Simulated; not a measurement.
# Fe_Al in AlN (F-43m), charge +1, part 2 of 2

Aim: the structure, spin and electronic states of Fe_Al in AlN (F-43m) with charge +1. The model is a cell of 54 host atoms with 1 Al taken out and 1 Fe put in.

Plane-wave PAW DFT, r2SCAN; relaxation and single points of a defect supercell at fixed charge in a uniform background.

So far: Set-up; Geometry, r2SCAN.

### 3. Single point on the relaxed structure

Level of this step: plane-wave PAW DFT, r2SCAN; single point of a charged defect supercell on the structure relaxed with r2SCAN; PAW set soft_1.

The relaxed structure is kept and the sampling changed to a 2×2×2 shifted mesh. This run also reports how far each state near the gap is spread, and the spin density at the nuclei.

The sampling is now a 2×2×2 shifted mesh.

The input, qp1_M2.point/input.yaml:

```yaml
crystal:
  checkpoint: "../qp1_M2.relax.run"
  host: checkpoint
total_charge: 1
basis:
  ecutwfc: 500
  xc_grid: 2
hamiltonian:
  xc: r2scan
  pseudopotentials: { kind: paw, paw: { folder: soft_1 } }
kpoints:
  mp_grid: { grid: [2, 2, 2], shift: [0.5, 0.5, 0.5] }
magnetization:
  spin_polarized: true
  initial_magnetization: 2
  spin_locking: { lock_magnetization: hard }
scf:
  occupations: { method: fermi_dirac, width: 0.01 }
  max_iter: 100
output:
  forces: true
  eigenvalues: true
  charged_corrections:
    epsilon: 4.64
    static_epsilon: 8.51
    defect_position: [0.333333, 0.666667, 0.666667]
  eigenstates: { localisation: true }
  populations: true
  efg: {}
checkpoint:
  read: "../qp1_M2.relax.run"
  write: "../qp1_M2.point.run"
  compress: false
  write_wavefunctions: false
  write_every: 100000
```

The run is started by

```bash
dft run input.yaml --threads 4 --pin off --max-ram 7536MiB --backend cpu --events-out ev --progress --plain --runs-dir out
```

Numbers of over 12 decimals in the logs are rounded to 6 here.

Output:

```text
[...]
crystal.checkpoint: the structure is that of <dir>, a `relax` run, at its step 8: its result, under r2scan at a charge of 1 e; 54 atoms read, 1 with a starting moment; crystal.structure_sha256 for this input is
[...]
Crystal: 54 atoms, lattice volume = 563.102 Å³
Basis set: ecut = 500 eV, 14331 PW (Γ), exchange–correlation on 144×144×144 points (8 copies of the dense FFT grid, shifted against one another)
Bands: 169, of which v1, the nominal top of the filled ones, is band 114 counted from 1 (113 counted from 0)
Symmetry: 1 space group operations
[...]
k-points: 4 of 8 (time reversal used)
[...]
Stability of the state it starts from, as read at its close in the collinear treatment: not read, because the mixer in use, unlike msr1, does not test its closes by its own steps (another_mixer); its run was given moments
Starting moments: Σ|m| = 2 μB on 1 of 54 sites; this step starts from the density that it was given
[...]
SCF iter  14: F=-29016.633043 eV  HF=-29016.633043 eV  |F-HF|=1.08e-7  |Δ(HF+E_count)|=   4.34e-7  Δρ=2.37e-6 (↑2.37e-6 ↓2.34e-6)  dr2=4.37e-8  dr2_τ=5.75e-10  dr2_m=3.28e-9  M=2.000 μB ∫|m|=2.623 μB  ethr=4.39e-11  ⟨swp⟩=12.8  Hψ=7733  notcnv=0
SCF 1 converged in 14 iterations: F = -29016.633043 eV  dr2 = 4.37e-8
[...]
this state was not tested for a lower state beside it, because the mixer in use, unlike msr1, does not test its closes by its own steps (another_mixer; see scf.mixing.algorithm and scf.lower_state_search)
SCF converged after 14 iterations
Magnetization: 2.0000 μB (115.0000 up, 113.0000 down)
Absolute magnetization: 2.6855 μB (∫|ρ↑−ρ↓|, with the PAW one-centre terms)
[...]
Per-site moments (μB) at R_I (Å): [(-1.864148040776736e-5, 0.778973), (-4.8031555224194035e-5, 0.777220), (3.450671642798822e-5, 0.778052), [... 51 left out ...]
Free energy (F): -29016.633043 eV
[...]
Internal energy: -29016.633043 eV  (E = F + TS)
E sigma→0 (E₀):  -29016.633043 eV
Fermi energy:    8.091449 (↑ 8.085892, ↓ 8.342596) eV
[...]
--- Forces (eV/Å), atoms counted from 1 ---
  atom   1  Al     0.05055392     0.02637595     0.02977987
  atom   2  N     -0.05097159    -0.03784418    -0.04747083
  [... 10 atoms left out ...]
  atom  13  Al     0.03794314    -0.05103769     0.00927349
  [... 4 atoms left out ...]
  atom  18  N     -0.08403840    -0.01482140     0.00161029
  [... 6 atoms left out ...]
  atom  25  Al    -0.05290780     0.04451429     0.00917718
  [... 4 atoms left out ...]
  atom  30  N     -0.01892459    -0.09227155    -0.00345273
  atom  31  Al     0.03238110     0.04127010    -0.02264839
  [... 2 atoms left out ...]
  atom  34  N      0.04747761     0.04185346    -0.17882482
  atom  35  Fe     0.02674981     0.02677489     0.12901349
  atom  36  N     -0.04809797    -0.05417117    -0.04340222
  [... 10 atoms left out ...]
  atom  47  Al     0.01861076     0.05106301    -0.04893924
  [... 5 atoms left out ...]
  atom  53  Al    -0.01165784     0.05292377     0.05484598
  [... 1 atom left out ...]
  max |Σ_I F_I| component: 1.58e-2 eV/Å
--- PAW observables at the nuclei: V_zz in 10²¹ V/m², potentials from the cell's mean, atoms counted from 1 ---
  [... 24 lines on atoms farther from the defect left out ...]
  atom  13  Al V_zz =    +1.435484   η = 0.4177   by run symmetry: allowed
            electrostatic potential = -1230.767413 V   contact ρ = 10108.208300 e/Å³   contact ρ_s (e/Å³): all electrons +0.014550, valence +0.014899
  [... 8 lines on atoms farther from the defect left out ...]
  atom  18  N  V_zz =    +3.697268   η = 0.5683   by run symmetry: allowed
[...]
atom  25  Al V_zz =    +1.424438   η = 0.4303   by run symmetry: allowed
[...]
atom  30  N  V_zz =    +3.735877   η = 0.5558   by run symmetry: allowed
[...]
atom  31  Al V_zz =    +0.718332   η = 0.3005   by run symmetry: allowed
[...]
atom  34  N  V_zz =    +4.532865   η = 0.0580   by run symmetry: allowed
[...]
atom  35  Fe V_zz =   +16.331228   η = 0.6876   by run symmetry: allowed
[...]
atom  36  N  V_zz =    +0.777919   η = 0.4904   by run symmetry: allowed
[...]
atom  47  Al V_zz =    +1.485872   η = 0.3581   by run symmetry: allowed
[...]
atom  53  Al V_zz =    +0.482976   η = 0.2122   by run symmetry: allowed
[...]
--- Charged-cell corrections in eV (Makov–Payne, q = +1.000 e, ε = 4.640 of the electrons, 8.510 with the ions) ---
[...]
E_corr1          = +0.542727  (monopole, q²α_M/2εL)
  F Makov-Payne    = n/a  (the rows are of the electrons' constant alone; dft place-levels tells what screens the charge)
[...]
--- Band table (eV; the first three rows and the last of 8) ---
[...]
[... further k-points left out ...]
--- Löwdin populations: 54 sites ---
  site symbol       q [e]    m [muB]
     0     Al      1.8771     0.0000
     1      N      6.0408    -0.0000
  [... 10 atoms left out ...]
    12     Al      1.8960     0.0020
  [... 4 atoms left out ...]
    17      N      5.8954     0.0031
  [... 6 atoms left out ...]
    24     Al      1.8959     0.0021
  [... 4 atoms left out ...]
    29      N      5.8942     0.0007
    30     Al      1.8956     0.0059
  [... 2 atoms left out ...]
    33      N      5.8674     0.0572
    34     Fe     14.6975     1.7106
    35      N      6.0052     0.1353
  [... 10 atoms left out ...]
    46     Al      1.8929     0.0055
  [... 5 atoms left out ...]
    52     Al      1.8963     0.0020
  [... 1 atom left out ...]
  spilling = 0.007554 (of n_electrons = 228.000000)
```

Elapsed: 1.9 min, on 4 threads of Arm Neoverse V2, shared host; peak memory 3 GiB.

Reading the cycles: dr2 is the Hartree energy of the density residual (eV), the measure of convergence; HF is the Harris–Foulkes estimate of the energy, which meets the free energy F at convergence.

Under r2SCAN at a 2×2×2 shifted mesh the largest force component on this structure is 0.18 eV/Å, so it isn't at rest in these settings.

States next to the filling edge at the first k-point, on the run's own zero (eigenstates.tsv). The participation number counts the atoms that a state is spread over, of 54; bands count from 0.

| spin | band | energy (eV) | occupation | participation | largest share on | share |
| --- | --- | --- | --- | --- | --- | --- |
| down | 107 | 6.485 | 1.00 | 29.1 | N6 | 0.05 |
| down | 108 | 6.549 | 1.00 | 29.8 | N38 | 0.06 |
| down | 109 | 6.556 | 1.00 | 29.9 | N38 | 0.06 |
| down | 110 | 6.783 | 1.00 | 25.7 | N44 | 0.07 |
| down | 111 | 6.789 | 1.00 | 25.8 | N40 | 0.07 |
| down | 112 | 7.833 | 1.00 | 2.5 | Fe35 | 0.62 |
| down | 113 | 8.812 | 0.00 | 1.8 | Fe35 | 0.74 |
| down | 114 | 9.307 | 0.00 | 2.9 | Fe35 | 0.56 |
| down | 115 | 9.354 | 0.00 | 2.8 | Fe35 | 0.57 |
| down | 116 | 10.226 | 0.00 | 2.6 | Fe35 | 0.61 |
| down | 117 | 12.113 | 0.00 | 48.9 | Al37 | 0.03 |
| up | 109 | 6.535 | 1.00 | 29.3 | N38 | 0.05 |
| up | 110 | 6.678 | 1.00 | 20.3 | Fe35 | 0.12 |
| up | 111 | 6.777 | 1.00 | 25.3 | N38 | 0.07 |
| up | 112 | 6.782 | 1.00 | 25.8 | N40 | 0.07 |
| up | 113 | 7.078 | 1.00 | 5.7 | Fe35 | 0.38 |
| up | 114 | 7.813 | 1.00 | 4.5 | Fe35 | 0.38 |
| up | 115 | 8.612 | 0.00 | 3.8 | Fe35 | 0.46 |
| up | 116 | 8.796 | 0.00 | 3.4 | Fe35 | 0.50 |
| up | 117 | 12.066 | 0.00 | 49.6 | Al9 | 0.03 |
| up | 118 | 12.103 | 0.00 | 49.0 | Al9 | 0.03 |
| up | 119 | 12.108 | 0.00 | 48.8 | Al9 | 0.03 |

Under r2SCAN at the first k-point of a 2×2×2 shifted mesh, the highest filled state is spin down, spread over 2 of 54 atoms, and the lowest empty one, 0.78 eV above it, is spin up, spread over 4 of 54 atoms.

Valence electrons by atom (Löwdin), nearest atoms first, with the excess over far atoms of the same element, which can also hold differences between inequivalent host sites (the log counts sites from 0):

| atom | distance from the centre (Å) | electrons | excess |
| --- | --- | --- | --- |
| Fe35 | 0.02 | 14.698 | - |
| N30 | 1.86 | 5.894 | -0.143 |
| N34 | 1.86 | 5.867 | -0.169 |
| N18 | 1.87 | 5.895 | -0.142 |
| N36 | 1.92 | 6.005 | -0.032 |
| Al25 | 3.10 | 1.896 | 0.018 |
| Al31 | 3.10 | 1.896 | 0.018 |
| Al47 | 3.10 | 1.893 | 0.015 |

The largest moments in the atoms' spheres: Fe35 1.56, N36 0.07, N34 0.04, N20 -0.01, N50 -0.01, N32 0.01 μB.

Contact couplings A = (2/3) μ0 ge μB gN μN ρs / (2S h), for each element's most abundant magnetic isotope:

| atom | isotope | distance from the centre (Å) | contact spin density (e/Å³) | A (MHz) |
| --- | --- | --- | --- | --- |
| Al33 | 27Al | 3.12 | 0.173 | 15.0 |
| N36 | 14N | 1.92 | 0.508 | 12.2 |
| Fe35 | 57Fe | 0.02 | -0.910 | -9.8 |
| Al29 | 27Al | 3.12 | 0.109 | 9.4 |
| Al17 | 27Al | 3.12 | 0.106 | 9.2 |
| Al47 | 27Al | 3.10 | 0.0959 | 8.3 |
| Al51 | 27Al | 3.11 | 0.0954 | 8.2 |
| Al21 | 27Al | 3.11 | 0.0947 | 8.2 |
| Al5 | 27Al | 3.11 | 0.0932 | 8.1 |
| Al23 | 27Al | 3.11 | -0.0879 | -7.6 |

From the caveats of place-levels on the r2SCAN run of this state at a 2×2×2 shifted mesh, each cut to its opening words:

- charge +1 (2 μB): its alignment with the host at atomic sites is doubtful: the mean over the far sites moves by -0.1247 eV from their farther parts to their nearer, more than [...]
- charge +1 (2 μB): flagged: stability check not made

### 4. Results

```
charge                                                                 : +1
total moment                                                           : 2.00 μB, locked in the input
energy over the lowest state of this charge, uncorrected               : 0.76 eV
energy gained in the first finished relaxation of this state as set up : 1.52 eV, from the randomly displaced start
largest displacement from the ideal sites                              : 0.05 Å
neighbours of Fe35                                                     : N 1.85, N 1.86, N 1.86, N 1.93, Al 3.10, Al 3.10, Al 3.10, Al 3.10, Al 3.10, Al 3.11, Al 3.11, Al 3.11, Al 3.11, Al 3.12 Å
correction by place-levels, image charge and alignment (r2SCAN)        : 0.43 eV
move of Fe35 off its site                                              : 0.02 Å
highest filled state at the first k-point                              : spin down, spread over 2 of 54 atoms
lowest empty state at the first k-point                                : 0.78 eV above it, spin up, spread over 4 of 54 atoms
largest moment in an atom's sphere                                     : 1.56 μB on Fe35
```

In words: At charge +1 the cell relaxes by 1.52 eV from its start (a figure that depends in part on that start) in its first finished relaxation; after the last one (r2SCAN) atoms stand up to 0.05 Å from the ideal sites; at the first k-point the highest filled state is spread over 2 of 54 atoms and the lowest empty one lies 0.78 eV above it. place-levels (r2SCAN) holds charge +1 at 4 μB (lowest), 0 μB (0.52 eV over the lowest) and 2 μB (0.76 eV over the lowest), and puts (+1/0) at 0.48 eV above the valence top, with a gap of 3.92 eV. Another run of this charge, with another spin or start, lies 0.76 eV lower under r2SCAN at a 2×2×2 shifted mesh, so this is not the ground state. The energy fell by 1.518 eV from the randomly displaced start; against the sites as typed, Al17 ends farthest off, by 0.05 Å, once the mean shift is taken out. Keep in mind: r2SCAN makes the gap too small and tends to spread out bound carriers; force components of up to 0.18 eV/Å remain in a run at the final settings.

[Logs are printed without paths, hosts, clocks, repeated set-up lines and the standing remarks that a program may print on its own settings, such as how far it seeks lower states.]

[Hosts, paths, dates, database ids (printed as entryN), source tags and the programs' standing remarks are cut or masked in the printed files.]

[A defect's name tells the site on which it was built; relaxed atoms can leave that site.]

[For some hosts the program warned that the k-mesh of the response run may be too coarse for force constants and the static dielectric constant; such warnings are not shown here.]
